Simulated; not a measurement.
# ZnSe (Stilleite, F-43m): from the cell to its phonons, part 2 of 3

Wanted: phonon frequencies of ZnSe (Stilleite, F-43m) and what follows from them.

DFT LDA, scalar-relativistic, plane waves, norm-conserving pseudopotentials.

So far. Step 3 (Relaxing to small forces for the phonons): The forces vanish by symmetry and the pressure is -0.002 GPa, within the tolerances set. The cell now holds 21.56 Å³/atom. The relaxed cell has a = 5.567 Å (conventional setting).

## Step 4: Modes at Γ

The zone centre comes first: it holds the modes that light can see, as far as symmetry allows. The response to a homogeneous field gives the Born charges and the dielectric tensor, and its change with displacement the Raman tensors.

Contents of input.yaml:

```yaml
crystal:
  lattice:
    - [0.0, 2.7833494746, 2.7833494746]
    - [2.7833494746, 0.0, 2.7833494746]
    - [2.7833494746, 2.7833494746, 0.0]
  atoms:
    - { symbol: Zn, position: [0.0, 0.0, 0.0] }
    - { symbol: Se, position: [0.25, 0.25, 0.25] }
kpoints:
  mp_grid: { grid: [8, 8, 8] }
hamiltonian:
  xc: lda
  pseudopotentials: { kind: nc }
scf:
  occupations: { method: fixed }
output:
  eigenvalues: true
phonons:
  method: dfpt
  dielectric: true
  rigid_motions: translations
  raman: true
```

Run with:

```console
$ dft run input.yaml --threads 4 --pin off --max-ram 7168MiB --backend cpu --events-out ev --progress --plain --runs-dir out
```

The log of the run:

```text
[...]
Crystal: 2 atoms, lattice volume = 43.125 Å³
Basis set: ecut = 1170.089609 eV, 3839 PW (Γ), exchange–correlation on 90×90×90 points (8 copies of the dense FFT grid, shifted against one another)
Bands: 22, of which v1, the nominal top of the filled ones, is band 18 counted from 1 (17 counted from 0)
Symmetry: 24 space group operations
k-points: 95 of 512 (irreducible under 4 space group operations, time reversal used)
[...]
SCF iter   1: F=—  HF=-8985.107151 eV  |F-HF|=—  |Δ(HF+E_count)|=         —  Δρ=9.47e-2  dr2=3.10e0  ethr=3.10e-3  ⟨swp⟩=4.7  Hψ=8171  notcnv=0  defer=182
[...]
SCF iter   9: F=-8983.905454 eV  HF=-8983.905454 eV  |F-HF|=1.09e-11  |Δ(HF+E_count)|=  9.09e-12  Δρ=2.31e-7  dr2=9.12e-12  ethr=1.00e-12  ⟨swp⟩=8.7  Hψ=13575  notcnv=0
SCF 1 converged in 9 iterations: F = -8983.905454 eV  dr2 = 9.12e-12
DFPT response loops at Γ: preconditioner auto → none (the input reference at scf.mixing.eps_inf says where Resta's filter doesn't serve); β = 0.50; Broyden in place of MSR1
── the response to a field inside a basis, on 10×10×10 k-points: an SCF that follows is theirs, and a resumed run solves both again ──
Bands: 19, of which v1, the nominal top of the filled ones, is band 18 counted from 1 (17 counted from 0)
k-points: 110
[...]
Eigensolver: Dense (110 Hₖ)
SCF iter   1: F=—  HF=-8983.892742 eV  |F-HF|=—  |Δ(HF+E_count)|=         —  Δρ=1.73e-4  dr2=2.50e-6  ethr=1.00e-1
[...]
SCF iter   6: F=-8983.892743 eV  HF=-8983.892743 eV  |F-HF|=3.64e-12  |Δ(HF+E_count)|=  2.18e-11  Δρ=1.59e-7  dr2=2.49e-12  ethr=1.00e-12
SCF 1 converged in 6 iterations: F = -8983.892743 eV  dr2 = 2.49e-12
[...]
WARN: field response: ε∞ stands inside a basis, on 10×10×10 points; the force constants stand on the 8×8×8 k-mesh, whose period is 10.64 times the interband length at k = (0.0000, 0.0000, 0.0000), direct gap 1.249 eV, under 14: take them and everything formed from them as unconverged, and compare with a denser kpoints.mp_grid
SCF converged after 9 iterations
Free energy (F): -8983.905454 eV
[...]
Internal energy: -8983.905454 eV  (E = F + TS)
E sigma→0 (E₀):  -8983.905454 eV
Fermi energy:    8.915196 eV
[...]
--- Band table (eV; the first three rows and the last of 95) ---
  k-point 0: bands = [... 14 lower, 2.4732, 8.9152, 8.9152, 8.9152, 10.1646, 14.6175, 14.6175, 14.6175]
  k-point 1: bands = [... 14 lower, 2.4714, 7.5007, 8.7457, 8.7457, 11.1912, 14.5712, 14.8910, 14.8910]
  k-point 2: bands = [... 14 lower, 2.4729, 5.6615, 8.3875, 8.3875, 11.6109, 15.2877, 15.2877, 15.4774]
  k-point 94: bands = [... 14 lower, 2.8186, 3.9001, 5.8922, 5.9594, 14.2674, 14.6104, 15.8515, 16.4819]
--- Phonons (Γ-DFPT): 2 representative perturbations + reference, on 95 of 512 k-points (Σ response iterations 6) ---
  k mesh reduced under 4 symmetry operations, with k and −k counted as one. Each operation leaves every solved perturbation unchanged. A smaller set is not considered because the run solves the response to a homogeneous field
  ASR residual: 4.065e-4 → 0.000e0 eV/Å²; symmetrization residual: 1.983e-5 eV/Å²
  ASR residual per site (eV/Å²): 3.26e-4 4.06e-4
  Γ frequencies (cm⁻¹): 0.00 0.00 0.00 218.63 218.63 218.63
  ε∞ (high-frequency dielectric tensor):
        7.523297     0.000000     0.000000
        0.000000     7.523297     0.000000
        0.000000     0.000000     7.523297
  ε⁰ (static dielectric tensor: ions relaxed, cell fixed):
       10.107349    -0.000000    -0.000000
       -0.000000    10.107349    -0.000000
       -0.000000    -0.000000    10.107349
  ε⁰ − ε∞ (ionic part):
        2.584052    -0.000000    -0.000000
       -0.000000     2.584052    -0.000000
       -0.000000    -0.000000     2.584052
  softest optical mode at Γ: 218.63 cm⁻¹; the repairs (sum rule, projections) moved no ω² at Γ by more than (1.38 cm⁻¹)²
  Born effective charges Z* (e; rows j = field, columns β = displacement):
    site 0:
         1.96768   -0.00000   -0.00000
        -0.00000    1.96768    0.00000
        -0.00000    0.00000    1.96768
    site 1:
        -1.96768    0.00000    0.00000
         0.00000   -1.96768   -0.00000
         0.00000   -0.00000   -1.96768
  Z* charge neutrality: 1.939e-4 e pre-enforcement
  solved inside a basis spanned on kpoints, on 10×10×10 k-points transformed towards the longest dipole: ε∞ is read to err by 2.0e-2, Z* by 2.1e-2 e (field_mesh: kpoints solves on kpoints); Z* is corrected for what the basis lacks
  Raman tensors (in the event stream and the table raman_tensors.tsv): an entry may err by 9.9e-3 Å², one of the second-order susceptibility by 6.3e-1 pm/V (basis, points and sum rule); their sum over the sites missed zero by 7.125e-5 Å² ahead of its enforcement
  optical modes at Γ without the LO–TO term, one row a degenerate level:
      ω (cm⁻¹)  modes    IR ((D/Å)²/amu)  static Raman (Å⁴/amu)  depolarisation
        218.63      3             7.4920                 1.5969           0.750
  optical modes at Γ + LO–TO along q̂ = [1.0000, 0.0000, 0.0000]:
      ω (cm⁻¹)  modes    IR ((D/Å)²/amu)  static Raman (Å⁴/amu)  depolarisation
        218.63      2             4.9947                 1.0646           0.750
        253.41      1             2.4973                17.8624           0.750
  optical modes at Γ + LO–TO along q̂ = [0.0000, 1.0000, 0.0000]:
      ω (cm⁻¹)  modes    IR ((D/Å)²/amu)  static Raman (Å⁴/amu)  depolarisation
        218.63      2             4.9947                 1.0646           0.750
        253.41      1             2.4973                17.8624           0.750
  optical modes at Γ + LO–TO along q̂ = [0.0000, 0.0000, 1.0000]:
      ω (cm⁻¹)  modes    IR ((D/Å)²/amu)  static Raman (Å⁴/amu)  depolarisation
        218.63      2             4.9947                 1.0646           0.750
        253.41      1             2.4973                17.8624           0.750
```

Run time: 9.8 min. Hardware: 4 threads of Arm Neoverse N1, shared host; peak memory 1.7 GiB; 35 min of CPU time.

This step gave:

```yaml
sum_rule_residual_before_enforcement: 4.06e-4 eV/Å²
miss_of_the_charge_sum_rule: 1.94e-4 e
estimated_error_of_the_dielectric_tensor: 0.02016
estimated_error_of_the_born_charges: 0.02067 e
point_group: -43m
highest_optical_mode_at_the_zone_centre_no_lo_to_term: 218.6 cm⁻¹
lowest_optical_zone_centre_mode: 218.6 cm⁻¹
mean_high_frequency_dielectric_constant: 7.523
largest_born_charge_third_of_the_trace: 1.968 e
mean_static_dielectric_constant: 10.11
top_of_the_zone_centre_spectrum_with_the_field: 253.4 cm⁻¹
```

Without the LO-TO term. Patterns of degenerate modes are one choice out of their space. Modes at Γ, with each element's share of the kinetic energy:

```csv
mode,frequency (cm⁻¹),symmetry,Zn %,Se %
1,0.0,acoustic,45,55
2,0.0,acoustic,45,55
3,0.0,acoustic,45,55
4,218.6,T2,55,45
5,218.6,T2,55,45
6,218.6,T2,55,45
```

Displacements in mode 5 (218.6 cm⁻¹), the largest set to 1:
```
Zn1  0.00  1.00 -0.25
Se2  0.00 -0.83  0.21
```

Optical modes at the zone centre, without and with the macroscopic field of the longitudinal modes; each column is sorted by frequency, so a row need not hold one and the same mode. Modes with and without the field, by row:

```csv
rank among optical modes,no field (cm⁻¹),"q along (1, 0, 0) (cm⁻¹)"
1,218.6,218.6
2,218.6,218.6
3,218.6,253.4
```

Born charge (rows field, columns displacement) (e), principal values of the symmetric part by kind of site:

```csv
atom,atoms with these values,low,middle,high,mean
Zn1,1,1.97,1.97,1.97,1.97
Se2,1,-1.97,-1.97,-1.97,-1.97
```

In full for Se2:

```
-1.97  0.00  0.00
 0.00 -1.97  0.00
 0.00  0.00 -1.97
```

High-frequency dielectric tensor:

```
7.52 0.00 0.00
0.00 7.52 0.00
0.00 0.00 7.52
```

Static dielectric tensor (ions relaxed, fixed cell):

```
10.11  0.00  0.00
 0.00 10.11  0.00
 0.00  0.00 10.11
```

Transverse modes. Lines of the infrared spectrum (strongest = 100):

```csv
position (cm⁻¹),label,relative intensity
219,T2,100
```

Activity x (w_L - w)^4 (n + 1)/w, 532 nm, 300 K; the tensors are static ones, while 532 nm light lies above the computed direct gap, where resonance would change the heights; modes without the macroscopic field alone. Lines of the Raman spectrum (strongest = 100):

```csv
position (cm⁻¹),label,relative intensity
219,T2,100
```

Static second-order susceptibility (pm/V), twice the coefficient d of second-harmonic generation. Second order susceptibility, by row:

```csv
field along,xx,yy,zz,yz,xz,xy
x,0,0,0,60.59,0,0
y,0,0,0,0,60.59,0
z,0,0,0,0,0,60.59
```

Before it was imposed, the acoustic sum rule was missed by 4.1e-4 eV/Å² and the charge sum rule by 1.9e-4 e. Small misses are needed for a sound result but don't prove that mesh and cutoff are converged. The lowest optical mode is real, 219 cm⁻¹.

The log warns of the k mesh: “the force constants stand on the 8×8×8 k-mesh, whose period is 10.64 times the interband length at k = (0.0000, 0.0000, 0.0000), direct gap 1.249 eV, under 14: take them and everything formed from them as unconverged”.

## Step 5: The dispersion

Stability and thermal properties need the whole zone. Linear response on a 4×4×4 q mesh gives force constants as far as a supercell of that size would, and the tensors from the zone-centre run are typed in so that the long-range dipole term is interpolated apart.

input.yaml, the sections that differ from step 4:

```yaml
phonons:
  method: dfpt
  qmesh: [4, 4, 4]
  temperatures: { t_max: 1000, t_step: 50 }
  qpath:
    path:
      - [[0.0, 0.0, 0.0], [-0.5, -0.5, 0.0], [-0.375, -0.375, 0.25]]
      - [[-0.375, 0.0, 0.375], [0.0, 0.0, 0.0], [0.0, 0.0, 0.5], [-0.5, -0.25, 0.25], [-0.5, -0.5, 0.0]]
    npoints: 10
  non_analytic_term:
    high_frequency_dielectric_tensor: [[7.5233, 0.0, 0.0], [0.0, 7.5233, 0.0], [0.0, 0.0, 7.5233]]
    born_effective_charges:
      - { species: Zn, tensor: [[1.9677, 0.0, 0.0], [0.0, 1.9677, 0.0], [0.0, 0.0, 1.9677]] }
      - { species: Se, tensor: [[-1.9677, 0.0, 0.0], [0.0, -1.9677, 0.0], [0.0, 0.0, -1.9677]] }
    source: "zone-centre run at this cell"
# crystal, kpoints, hamiltonian, scf, output: as in step 4
```

The log of the run:

```text
Warning: phonons: the dynamical matrix that this run interpolates holds no multipole term above the dipole-dipole one, and a site of this crystal is no centre of inversion, so its interpolated transverse optical and acoustic branches and sound speeds can stay off near Gamma, and the density of states and the thermodynamics with them. What a run solves at a wave vector of phonons.qpoints, Gamma apart, where the deck admits one, is free of this, and under fd what a larger phonons.supercell samples
[...]
Crystal: 2 atoms, lattice volume = 43.125 Å³
Basis set: ecut = 1170.089609 eV, 3839 PW (Γ), exchange–correlation on 90×90×90 points (8 copies of the dense FFT grid, shifted against one another)
Bands: 22, of which v1, the nominal top of the filled ones, is band 18 counted from 1 (17 counted from 0)
Symmetry: 24 space group operations
k-points: 29 of 512 (time reversal used)
[...]
SCF iter   1: F=—  HF=-8985.107136 eV  |F-HF|=—  |Δ(HF+E_count)|=         —  Δρ=9.47e-2  dr2=3.10e0  ethr=3.10e-3  ⟨swp⟩=4.8  Hψ=2502  notcnv=0  defer=53
[...]
SCF iter   9: F=-8983.905454 eV  HF=-8983.905454 eV  |F-HF|=7.28e-12  |Δ(HF+E_count)|=  2.36e-11  Δρ=2.27e-7  dr2=8.93e-12  ethr=1.00e-12  ⟨swp⟩=6.8  Hψ=4232  notcnv=0
SCF 1 converged in 9 iterations: F = -8983.905454 eV  dr2 = 8.93e-12
NSCF: frozen V_eff on 29 k-points
[...]
DFPT response loops at q = (0, 0, 0) (fractional): preconditioner auto → none (the input reference at scf.mixing.eps_inf says where Resta's filter doesn't serve); β = 0.50; Broyden in place of MSR1
[...]
SCF converged after 9 iterations
Free energy (F): -8983.905454 eV
[...]
Internal energy: -8983.905454 eV  (E = F + TS)
E sigma→0 (E₀):  -8983.905454 eV
Fermi energy:    8.915196 eV
[...]
--- Band table (eV; the first three rows and the last of 29) ---
  k-point 0: bands = [... 14 lower, 2.4732, 8.9152, 8.9152, 8.9152, 10.1646, 14.6175, 14.6175, 14.6175]
  k-point 1: bands = [... 14 lower, 2.4714, 7.5007, 8.7457, 8.7457, 11.1912, 14.5712, 14.8910, 14.8910]
  k-point 2: bands = [... 14 lower, 2.4729, 5.6615, 8.3875, 8.3875, 11.6109, 15.2877, 15.2877, 15.4774]
  k-point 28: bands = [... 14 lower, 2.8186, 3.9001, 5.8922, 5.9594, 14.2674, 14.6104, 15.8515, 16.4819]
--- Phonons (Γ-DFPT): 2 representative perturbations + reference (Σ response iterations 6) ---
  ASR residual: 3.609e-4 → 0.000e0 eV/Å²; symmetrization residual: 1.713e-4 eV/Å²
  ASR residual per site (eV/Å²): 3.61e-4 2.81e-4
  Γ frequencies (cm⁻¹): 0.00 0.00 0.00 218.62 218.62 218.62
--- Phonons (arbitrary-q DFPT): 8 irreducible q on the 4×4×4 mesh ---
  q = [0.0000, 0.0000, 0.0000] (star 1, of the zone-centre solve; hermiticity 5.45e-5, symmetrization 1.12e-14): -0.00 0.00 0.00 218.62 218.62 218.62
  q = [0.0000, 0.0000, 0.2500] (star 8, 2 solved perturbations on 288 of 512 k-point pairs; hermiticity 2.28e-6, symmetrization 1.21e-12, the responses' own estimated error 1.5e-4 eV/Å²): 43.97 43.97 115.68 218.99 218.99 242.71
[...]
q = [0.0000, 0.2500, 0.2500] (star 6, 4 solved perturbations in 528 linear systems a pass and spin channel, the states on 164 of 512 k-point pairs; hermiticity 1.91e-6, symmetrization 4.97e-13, the responses' own estimated error 1.4e-4 eV/Å²): 61.06 61.06 118.48 219.46 219.46 243.70
[...]
sum rule: each row above includes the acoustic sum rule's correction from the zone centre's row sums; it moved no ω² by more than (1.23 cm⁻¹)²
  mesh force constants: q→R imaginary residual 1.76e-18; ASR residual 3.609e-4 → 0.000e0 eV/Å²; symmetrization residual 2.887e-15 eV/Å²
  interpolated dispersion: 63 rows × 6 modes
  density of states and harmonic sums: on the 20×20×20 q-mesh, interpolated from the force constants of a 4×4×4 supercell (with the dipole–dipole term of supplied tensors)
  largest difference from the sums on the solved wave vectors: F 1.12e-2 eV, S 1.52e-5 and C_V 4.00e-6 eV/K
  zero-point energy: 0.059576 eV/cell   skipped modes (ω ≤ 0): 3   left out of the sums: 6.25e-5 of the cell's modes: C_V's classical limit lies that fraction below 3 k_B per atom; for a crystal, a wire or a layer, F and S can be off by more, and a phonons.interpolated_qmesh denser along its periods is the remedy for the sampling
```

Run time: 11 min. Hardware: 4 threads; peak memory 3.6 GiB; 38 min of CPU time.

Numbers from this step:

```yaml
sum_rule_residual_before_enforcement: 3.61e-4 eV/Å²
lowest_frequency_on_the_path: 0 cm⁻¹
highest_frequency_on_the_path_or_at_a_solved_wavevector: 253.4 cm⁻¹
mean_frequency: 160.2 cm⁻¹
debye_temperature_second_moment: 325 K
logarithmic_mean_frequency: 140.4 cm⁻¹
lowest_mode_on_the_q_mesh_acoustic_modes_at_gamma_apart: 43.97 cm⁻¹
zero_point_energy_per_atom: 29.79 meV
heat_capacity_at_300_k: 23.55 J/(mol atoms K)
vibrational_entropy_at_300_k: 35.53 J/(mol atoms K)
```

Frequencies (cm⁻¹) solved at each irreducible wavevector; negative means imaginary. Frequencies by wavevector, by row:

```csv
q in reciprocal lattice units,star,mode 1,mode 2,mode 3,mode 4,mode 5,mode 6
0 0 0,1,0,0,0,218.6,218.6,218.6
0 0 0.25,8,44,44,115.7,219,219,242.7
0 0 -0.5,4,54,54,175.1,220.7,220.7,221.1
0 0.25 0.25,6,61.1,61.1,118.5,219.5,219.5,243.7
0 0.25 -0.5,24,67.2,88.3,163,213.3,221.2,232.5
0 0.25 -0.25,12,61.7,88.8,146.6,215.2,219.1,236.3
0 -0.5 -0.5,3,70.1,70.1,199.9,205.4,223.7,223.7
0.25 -0.5 -0.25,6,84.3,94.8,185.6,186,225.2,234.8
```

Interpolated from a 4×4×4 q mesh, with the LO-TO term (at Γ the limit along the path; where Γ stands inside the path, tables give the limit on arrival). The phonon branches at the labelled points (cm⁻¹):

```csv
point,branch 1,branch 2,branch 3,branch 4,branch 5,branch 6
Γ,0,0,0,219,219,253
halfway,61,61,118,220,220,244
X,70,70,200,206,224,224
halfway,70,79,195,201,223,229
U,70,92,183,198,222,235
jump to K,70,92,183,198,222,235
halfway,50,77,122,219,222,237
Γ,0,0,0,219,219,253
halfway,44,44,116,219,219,243
L,54,54,175,221,221,221
halfway,69,86,167,208,222,233
W,84,95,186,186,225,235
halfway,77,82,192,196,225,230
X,70,70,200,206,224,224
```

The phonon branches as a text plot (rows in cm⁻¹):

```
    248 |*******                  **********
    238 |       **       *********          ***       *******
    227 |         *********     **             ** **** **********
    216 |*********  *      ****************************
    206 |            ***   **                         **       **
    195 |            ******                             **  *****
    185 |           *    **                              *****
    174 |         **       *                    *****   *
    164 |                   *                  *     ***
    153 |        *           **               *
    143 |       *
    132 |                      *             *
    121 |      *                *
    111 |                                   *
    100 |    **                  *         *
     90 |               ********                      ********
     79 |   *          *        * **      *          * ********
     69 |       ***************  *                 ****        **
     58 |      *               *    *          ******
     48 |  * **                 * **     *  ***
     37 |   *                    *  *      *
     26 | **                      ** *  * *
     16 | *                         **   *
      5 |*                           ****
         Γ           X  U|K            Γ         L        W     X
```

The phonon density of states has structure finer than the step of the table below, so its rows give means over 5 cm⁻¹, whole bins alone (the curve runs from 1 to 253 cm⁻¹). Peaks (cm⁻¹: height): 71.0: 0.0846, 221.0: 0.284, 235.0: 0.132.

Tetrahedra on a 20×20×20 mesh, mean over bins of 2 cm-1. Interpolated from a 4×4×4 q mesh. Phonon density of states against wavenumber; means over each step:

```csv
wavenumber (cm⁻¹),phonon density of states (1/cm⁻¹/cell)
5,5.9e-5
10,2.6e-4
15,6.5e-4
20,0.00126
25,0.00210
30,0.00318
35,0.00461
40,0.00660
45,0.00956
50,0.0150
55,0.0297
60,0.0381
65,0.0462
70,0.0670
75,0.0526
80,0.0415
85,0.0363
90,0.0420
95,0.0151
100,0.00241
105,0.00279
110,0.00331
115,0.00383
120,0.00449
125,0.00522
130,0.00609
135,0.00712
140,0.00834
145,0.00981
150,0.0117
155,0.0142
160,0.0184
165,0.0285
170,0.0250
175,0.0146
180,0.0105
185,0.00684
190,0.00515
195,0.00863
200,0.0178
205,0.0240
210,0.0285
215,0.0447
220,0.213
225,0.0733
230,0.0553
235,0.0970
240,0.0194
245,0.0114
250,0.00613
```

(Part 2 of 3 ends here.)

[Logs are printed without paths, hosts, clocks, repeated set-up lines and the standing remarks that a program may print on its own settings, such as how far it seeks lower states.]

[Hosts, paths, dates, database ids (printed as entryN), source tags and the programs' standing remarks are cut or masked in the printed files.]
